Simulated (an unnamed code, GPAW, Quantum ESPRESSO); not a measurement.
# Bands by layer and vacuum level of the (001) face of ScSi2 (slab Sc3Si4), part 3 of 7

Aim: the bands that angle-resolved photoemission would see on the (001) face of ScSi2 (slab Sc3Si4), and the vacuum level.

unnamed code, Quantum ESPRESSO 7.5 and GPAW 26.7.0; DFT, PBEsol, plane-wave PAW, default files, scalar-relativistic (the session's first sound run).

So far, work function, upper face (eV): step 2 (relaxation) 3.89; step 3 (layer-resolved bands, DOS and potential) 3.89.

**4. The same cell in Quantum ESPRESSO**

This step: DFT, PBEsol, plane waves, ultrasoft GBRV pseudopotentials, scalar-relativistic (Quantum ESPRESSO 7.5).

The main run's cell is run in Quantum ESPRESSO, with other potentials, to see which digits hang on the program.

The input, scf.in:

```
&control
  calculation = 'scf'
  prefix = 'pes'
  outdir = './tmp'
  pseudo_dir = './pp'
  tprnfor = .true.
/
&system
  ibrav = 0
  nat = 7
  ntyp = 2
  ecutwfc = 40.0
  ecutrho = 200.0
  occupations = 'smearing'
  nbnd = 33
  smearing = 'fd'
  degauss = 0.00367
/
&electrons
  conv_thr = 4.2e-08
  mixing_beta = 0.3
  electron_maxstep = 120
  mixing_mode = 'local-TF'
/
ATOMIC_SPECIES
Sc 44.9559 sc_pbesol_v1.uspp.F.UPF
Si 28.0850 si_pbesol_v1.uspp.F.UPF
CELL_PARAMETERS angstrom
 3.660000000 0.000000000 0.000000000
 -1.830000000 3.169652978 0.000000000
 0.000000000 0.000000000 21.740000000
ATOMIC_POSITIONS crystal
Sc -0.000000000 -0.000000000 0.667801592
Si 0.333333333 0.666666667 0.586938236
Si 0.666666667 0.333333333 0.586938236
Sc 0.000000000 0.000000000 0.500000000
Si 0.333333333 0.666666667 0.413061764
Si 0.666666667 0.333333333 0.413061764
Sc 0.000000000 -0.000000000 0.332198408
K_POINTS automatic
12 12 1 0 0 0
```

Command:

```
> OMP_NUM_THREADS=1 mpirun -n 4 pw.x -nk 4 -in scf.in > scf.out
```

Log:

```text
Program PWSCF v.7.5 starts

     This program is part of the open-source Quantum ESPRESSO suite
     for quantum simulation of materials; please cite
         "P. Giannozzi et al., J. Phys.:Condens. Matter 21 395502 (2009);
         "P. Giannozzi et al., J. Phys.:Condens. Matter 29 465901 (2017);
         "P. Giannozzi et al., J. Chem. Phys. 152 154105 (2020);
          URL
     in publications or presentations arising from this work. More details at

     Parallel version (MPI & OpenMP), running on       4 processor cores
     Number of MPI processes:                 4
     Threads/MPI process:                     1

     MPI processes distributed on     1 nodes
     159718 MiB available memory on the printing compute node when the environment starts

     Current dimensions of program PWSCF are:
     Max number of different atomic species (ntypx) = 10
     Max number of k-points (npk) =  40000
     Max angular momentum in pseudopotentials (lmaxx) =  4
     Message from routine setup:
     using ibrav=0 with symmetry is DISCOURAGED, use correct ibrav instead

     K-points division:     npool     =       4
     Subspace diagonalization in iterative solution of the eigenvalue problem:
     a serial algorithm will be used

     G-vector sticks info
     --------------------
     sticks:   dense  smooth     PW     G-vecs:    dense   smooth      PW
     Sum         661     517    163                81317    58017    9613

     Using Slab Decomposition

     bravais-lattice index     =            0
     lattice parameter (alat)  =       6.9164  a.u.
     unit-cell volume          =    1701.9584 (a.u.)^3
     number of atoms/cell      =            7
     number of atomic types    =            2
     number of electrons       =        49.00
     number of Kohn-Sham states=           33
     kinetic-energy cutoff     =      40.0000  Ry
     charge density cutoff     =     200.0000  Ry
     scf convergence threshold =      4.2E-08
     mixing beta               =       0.3000
     number of iterations used =            8  local-TF  mixing
     Exchange-correlation= SLA  PW   PSX  PSC
                           (   1   4  10   8   0   0   0)

     celldm(1)=   6.916398  celldm(2)=   0.000000  celldm(3)=   0.000000
     celldm(4)=   0.000000  celldm(5)=   0.000000  celldm(6)=   0.000000

     crystal axes: (cart. coord. in units of alat)
               a(1) = (   1.000000   0.000000   0.000000 )
               a(2) = (  -0.500000   0.866025   0.000000 )
               a(3) = (   0.000000   0.000000   5.939891 )

     reciprocal axes: (cart. coord. in units 2 pi/alat)
               b(1) = (  1.000000  0.577350 -0.000000 )
               b(2) = (  0.000000  1.154701  0.000000 )
               b(3) = (  0.000000 -0.000000  0.168353 )

     PseudoPot. # 1 for Sc read from file:
     ./pp/sc_pbesol_v1.uspp.F.UPF
     Pseudo is Ultrasoft + core correction, Zval = 11.0
     Generated by new atomic code, or converted to UPF format
     Using radial grid of  849 points,  6 beta functions with:
                l(1) =   0
                l(2) =   0
                l(3) =   1
                l(4) =   1
                l(5) =   2
                l(6) =   2
     Q(r) pseudized with  6 coefficients,  rinner =    1.200   1.200   1.200
                                                       1.200   1.200

     PseudoPot. # 2 for Si read from file:
     ./pp/si_pbesol_v1.uspp.F.UPF
     Pseudo is Ultrasoft + core correction, Zval =  4.0
     Generated by new atomic code, or converted to UPF format
     Using radial grid of  899 points,  6 beta functions with:
                l(1) =   0
                l(2) =   0
                l(3) =   1
                l(4) =   1
                l(5) =   2
                l(6) =   2
     Q(r) pseudized with  8 coefficients,  rinner =    0.900   0.900   0.900
                                                       0.900   0.900

     atomic species   valence    mass     pseudopotential
     Sc               11.00    44.95590     Sc( 1.00)
     Si                4.00    28.08500     Si( 1.00)

     24 Sym. Ops., with inversion, found

   Cartesian axes

     site n.     atom                  positions (alat units)
         1        Sc     tau(   1) = (   0.0000000   0.0000000   3.9666685  )
         2        Si     tau(   2) = (  -0.0000000   0.5773503   3.4863490  )
         3        Si     tau(   3) = (   0.5000000   0.2886751   3.4863490  )
         4        Sc     tau(   4) = (   0.0000000   0.0000000   2.9699454  )
         5        Si     tau(   5) = (  -0.0000000   0.5773503   2.4535417  )
         6        Si     tau(   6) = (   0.5000000   0.2886751   2.4535417  )
         7        Sc     tau(   7) = (   0.0000000   0.0000000   1.9732222  )

     number of k points=    19  Fermi-Dirac smearing, width (Ry)=  0.0037
                       cart. coord. in units 2pi/alat
        k(    1) = (   0.0000000   0.0000000   0.0000000), wk =   0.0138889
        k(    2) = (   0.0000000   0.0962250   0.0000000), wk =   0.0833333
        k(    3) = (   0.0000000   0.1924501   0.0000000), wk =   0.0833333
        k(    4) = (   0.0000000   0.2886751   0.0000000), wk =   0.0833333
        k(    5) = (   0.0000000   0.3849002   0.0000000), wk =   0.0833333
        k(    6) = (   0.0000000   0.4811252   0.0000000), wk =   0.0833333
        k(    7) = (   0.0000000  -0.5773503   0.0000000), wk =   0.0416667
        k(    8) = (   0.0833333   0.1443376   0.0000000), wk =   0.0833333
        k(    9) = (   0.0833333   0.2405626   0.0000000), wk =   0.1666667
        k(   10) = (   0.0833333   0.3367877   0.0000000), wk =   0.1666667
        k(   11) = (   0.0833333   0.4330127   0.0000000), wk =   0.1666667
        k(   12) = (   0.0833333   0.5292377   0.0000000), wk =   0.1666667
        k(   13) = (   0.1666667   0.2886751   0.0000000), wk =   0.0833333
        k(   14) = (   0.1666667   0.3849002   0.0000000), wk =   0.1666667
        k(   15) = (   0.1666667   0.4811252   0.0000000), wk =   0.1666667
        k(   16) = (   0.1666667   0.5773503   0.0000000), wk =   0.0833333
        k(   17) = (   0.2500000   0.4330127   0.0000000), wk =   0.0833333
        k(   18) = (   0.2500000   0.5292377   0.0000000), wk =   0.1666667
        k(   19) = (   0.3333333   0.5773503   0.0000000), wk =   0.0277778

     Dense  grid:    81317 G-vectors     FFT dimensions: (  32,  32, 192)

     Smooth grid:    58017 G-vectors     FFT dimensions: (  27,  27, 180)

     Check: negative core charge=   -0.000002

[...]
total energy              =    -320.96722470 Ry
     estimated scf accuracy    <       0.00001260 Ry

     iteration # 26     ecut=    40.00 Ry     beta= 0.30
     Davidson diagonalization with overlap
     ethr =  2.57E-08,  avg # of iterations =  4.8

     negative rho (up, down):  6.857E-04 0.000E+00

     total energy              =    -320.96722508 Ry
     estimated scf accuracy    <       0.00003827 Ry

     iteration # 27     ecut=    40.00 Ry     beta= 0.30
     Davidson diagonalization with overlap
     ethr =  2.57E-08,  avg # of iterations =  4.2

     negative rho (up, down):  7.349E-04 0.000E+00

     total energy              =    -320.96723006 Ry
     estimated scf accuracy    <       0.00000272 Ry

     iteration # 28     ecut=    40.00 Ry     beta= 0.30
     Davidson diagonalization with overlap
     ethr =  5.55E-09,  avg # of iterations =  2.0

     negative rho (up, down):  7.669E-04 0.000E+00

     total energy              =    -320.96722990 Ry
     estimated scf accuracy    <       0.00000134 Ry

     iteration # 29     ecut=    40.00 Ry     beta= 0.30
     Davidson diagonalization with overlap
     ethr =  2.73E-09,  avg # of iterations =  4.1

     negative rho (up, down):  7.644E-04 0.000E+00

     total energy              =    -320.96723023 Ry
     estimated scf accuracy    <       0.00000068 Ry

     iteration # 30     ecut=    40.00 Ry     beta= 0.30
     Davidson diagonalization with overlap
     ethr =  1.39E-09,  avg # of iterations =  1.5

     negative rho (up, down):  7.686E-04 0.000E+00

     total energy              =    -320.96723023 Ry
     estimated scf accuracy    <       0.00000015 Ry

     iteration # 31     ecut=    40.00 Ry     beta= 0.30
     Davidson diagonalization with overlap
     ethr =  3.13E-10,  avg # of iterations =  2.8

     negative rho (up, down):  7.705E-04 0.000E+00

     total energy              =    -320.96723024 Ry
     estimated scf accuracy    <       0.00000005 Ry

     iteration # 32     ecut=    40.00 Ry     beta= 0.30
     Davidson diagonalization with overlap
     ethr =  9.83E-11,  avg # of iterations =  3.4

     negative rho (up, down):  7.670E-04 0.000E+00

     End of self-consistent calculation

          k = 0.0000 0.0000 0.0000 (  7157 PWs)   bands (ev):

   -46.3191 -46.3191 -45.8282 -25.1929 -25.1891 -24.9784 -24.9784 -24.9784
   -24.9784 -24.6761 -24.5598 -24.5598 -10.2683  -9.7677  -3.3914  -1.7878
    -0.0598  -0.0598   0.3683   0.3683   1.1934   2.2819   2.2819   2.8320
     3.0488   3.0488   3.2813   3.8164   3.8164   3.8979   4.8402   4.8402
     5.1552

          k = 0.0000 0.0962 0.0000 (  7196 PWs)   bands (ev):

   -46.3184 -46.3184 -45.8274 -25.1914 -25.1877 -24.9862 -24.9862 -24.9803
   -24.9802 -24.6741 -24.5688 -24.5619 -10.1720  -9.6851  -3.2854  -1.7054
    -0.6268  -0.2904  -0.1942   0.0860   1.2712   2.3642   2.6371   2.6782
     2.8320   3.2211   3.5238   3.7274   3.9097   4.0370   4.6986   4.8962
     5.1819

          k = 0.0000 0.1925 0.0000 (  7212 PWs)   bands (ev):

   -46.3166 -46.3166 -45.8254 -25.1872 -25.1837 -25.0075 -25.0075 -24.9853
   -24.9853 -24.6687 -24.5931 -24.5675  -9.8862  -9.4394  -2.9765  -1.8217
    -1.6016  -1.4203  -0.5026  -0.4328   1.4329   2.2524   2.3007   2.8346
     2.9283   3.3451   3.6267   4.1561   4.1882   4.2202   4.5414   4.8748
     5.4052

          k = 0.0000 0.2887 0.0000 (  7256 PWs)   bands (ev):

   -46.3141 -46.3141 -45.8226 -25.1814 -25.1783 -25.0365 -25.0364 -24.9922
   -24.9921 -24.6613 -24.6261 -24.5751  -9.4206  -9.0378  -3.1625  -2.9087
    -2.4758  -1.0869  -0.9150  -0.8386   1.3537   1.9614   1.9787   2.5914
     2.8560   3.9759   4.0585   4.0970   4.5398   4.6300   4.7787   4.8685
     5.4834

          k = 0.0000 0.3849 0.0000 (  7278 PWs)   bands (ev):

[...]
5.5351

          k = 0.0000 0.4811 0.0000 (  7282 PWs)   bands (ev):

[...]
5.6338

          k = 0.0000-0.5774 0.0000 (  7278 PWs)   bands (ev):

[...]
6.0735

          k = 0.0833 0.1443 0.0000 (  7201 PWs)   bands (ev):

[...]
5.1258

          k = 0.0833 0.2406 0.0000 (  7246 PWs)   bands (ev):

[...]
5.5346

          k = 0.0833 0.3368 0.0000 (  7282 PWs)   bands (ev):

[...]
5.6117

          k = 0.0833 0.4330 0.0000 (  7292 PWs)   bands (ev):

[...]
5.6476

          k = 0.0833 0.5292 0.0000 (  7288 PWs)   bands (ev):

[...]
5.8176

          k = 0.1667 0.2887 0.0000 (  7287 PWs)   bands (ev):

[...]
5.7955

          k = 0.1667 0.3849 0.0000 (  7287 PWs)   bands (ev):

[...]
5.6925

          k = 0.1667 0.4811 0.0000 (  7298 PWs)   bands (ev):

[...]
5.8559

          k = 0.1667 0.5774 0.0000 (  7283 PWs)   bands (ev):

[...]
6.2258

          k = 0.2500 0.4330 0.0000 (  7311 PWs)   bands (ev):

[...]
5.8224

          k = 0.2500 0.5292 0.0000 (  7289 PWs)   bands (ev):

   -46.3081 -46.3081 -45.8161 -25.1672 -25.1647 -25.0735 -25.0734 -25.0402
   -25.0401 -24.6672 -24.6437 -24.6292  -7.1506  -7.0566  -5.9737  -5.8222
    -3.5155  -3.0898  -0.4521   0.2374   0.3500   1.1562   3.0682   3.5181
     3.6114   3.7755   4.4426   4.8844   5.2110   5.4006   5.4809   5.8448
     5.9277

          k = 0.3333 0.5774 0.0000 (  7227 PWs)   bands (ev):

   -46.3078 -46.3077 -45.8157 -25.1664 -25.1639 -25.0592 -25.0592 -25.0591
   -25.0591 -24.6509 -24.6509 -24.6427  -6.5056  -6.5056  -6.4268  -6.4268
    -3.8395  -3.3088  -0.0577  -0.0577   0.7568   0.7568   3.4677   3.4677
     3.7397   3.7397   4.6030   4.9008   4.9821   5.3305   5.3305   5.7710
     6.2619

     the Fermi energy is     3.3254 ev

!    total energy              =    -320.96723025 Ry
     estimated scf accuracy    <       0.00000001 Ry
     smearing contrib. (-TS)   =      -0.00295196 Ry
     internal energy E=F+TS    =    -320.96427829 Ry

     The total energy is F=E-TS. E is the sum of the following terms:
     one-electron contribution =   -1705.20571219 Ry
     hartree contribution      =     855.78423831 Ry
     xc contribution           =     -57.71754835 Ry
     ewald contribution        =     586.17474394 Ry

     convergence has been achieved in  32 iterations

     negative rho (up, down):  7.670E-04 0.000E+00

     Forces acting on atoms (cartesian axes, Ry/au):

     atom    1 type  1   force =     0.00000000    0.00000000   -0.00022180
     atom    2 type  2   force =     0.00000000    0.00000000    0.00021340
     atom    3 type  2   force =    -0.00000000    0.00000000    0.00021340
     atom    4 type  1   force =     0.00000000    0.00000000    0.00000000
     atom    5 type  2   force =     0.00000000   -0.00000000   -0.00021340
     atom    6 type  2   force =     0.00000000   -0.00000000   -0.00021340
     atom    7 type  1   force =     0.00000000    0.00000000    0.00022180

     Total force =     0.000530     Total SCF correction =     0.000374
     SCF correction compared to forces is large: reduce conv_thr to get better values

     XML data file, charge density, pseudopotentials, collected wavefunctions

     Called by init_run:

     Called by electrons:

     Called by c_bands:

     Called by *egterg:

     Called by h_psi:

     General routines

     Parallel routines

=------------------------------------------------------------------------------=
   JOB DONE.
=------------------------------------------------------------------------------=
```

Numbers from this step:

```yaml
free_energy: -4366.9816 eV
fermi_energy: 3.325 eV
```

**5. Quantum ESPRESSO: planar potential**

pp.x writes the bare plus Hartree potential and average.x takes its planar mean, whose flat part in the vacuum is the vacuum level.

The input, pp.in:

```
&inputpp
  prefix = 'pes'
  outdir = './tmp'
  filplot = 'v.dat'
  plot_num = 11
/
```

The input, average.in:

```
1
v.dat
1.0
400
3
3.779
```

Command:

```
> OMP_NUM_THREADS=1 pp.x -in pp.in > pp.out
> OMP_NUM_THREADS=1 average.x < average.in > average.out
```

Log:

```text
[banner, memory and clock lines left out]
Program POST-PROC v.7.5 starts

          URL

     ./tmp/pes.save/

     IMPORTANT: XC functional enforced from input :
     Exchange-correlation= PBESOL
                           (   1   4  10   8   0   0   0)
     Any further DFT definition will be discarded
     Please, verify this is what you really want

     G-vector sticks info

     Check: negative core charge=   -0.000002

     negative rho (up, down):  7.670E-04 0.000E+00

     Calling punch_plot, plot_num =  11
     Writing data to file  v.dat
     Message from routine chdens:
     namelist plot not found or invalid, exiting
```

This step gave:

```yaml
work_function_upper_face: 3.893 eV
work_function_lower_face: 3.893 eV
```

From the Fermi level. Table of planar mean, electrostatic potential by z:

```csv
z (Å),"planar mean, electrostatic potential (eV)"
0.0,3.89
0.5,3.89
1.0,3.89
1.5,3.89
2.0,3.89
2.5,3.89
3.0,3.89
3.5,3.87
4.0,3.83
4.5,3.73
5.0,3.44
5.5,2.72
6.0,1.07
6.5,-2.99
7.0,-9.01
7.5,-8.72
8.0,-5.06
8.5,-12.0
9.0,-19.3
9.5,-10.8
10.0,-3.75
10.5,-7.53
11.0,-9.55
11.5,-4.89
12.0,-5.70
12.5,-16.8
13.0,-17.2
13.5,-6.61
14.0,-6.47
14.5,-10.0
15.0,-6.07
15.5,-0.365
16.0,2.09
16.5,3.17
17.0,3.62
17.5,3.80
18.0,3.86
18.5,3.88
19.0,3.89
19.5,3.89
20.0,3.89
20.5,3.89
21.0,3.89
21.5,3.89
```

(Part 3 of 7 ends here.)

[Logs are printed without paths, hosts, clocks, repeated set-up lines and the standing remarks that a program may print on its own settings, such as how far it seeks lower states.]

[Hosts, paths, dates, database ids (printed as entryN), source tags and the programs' standing remarks are cut or masked in the printed files.]

[Maps of the electrostatic potential energy from the unnamed code leave out the sawtooth potential of an applied field or a dipole correction, so their vacuum need not be flat; work functions include it.]
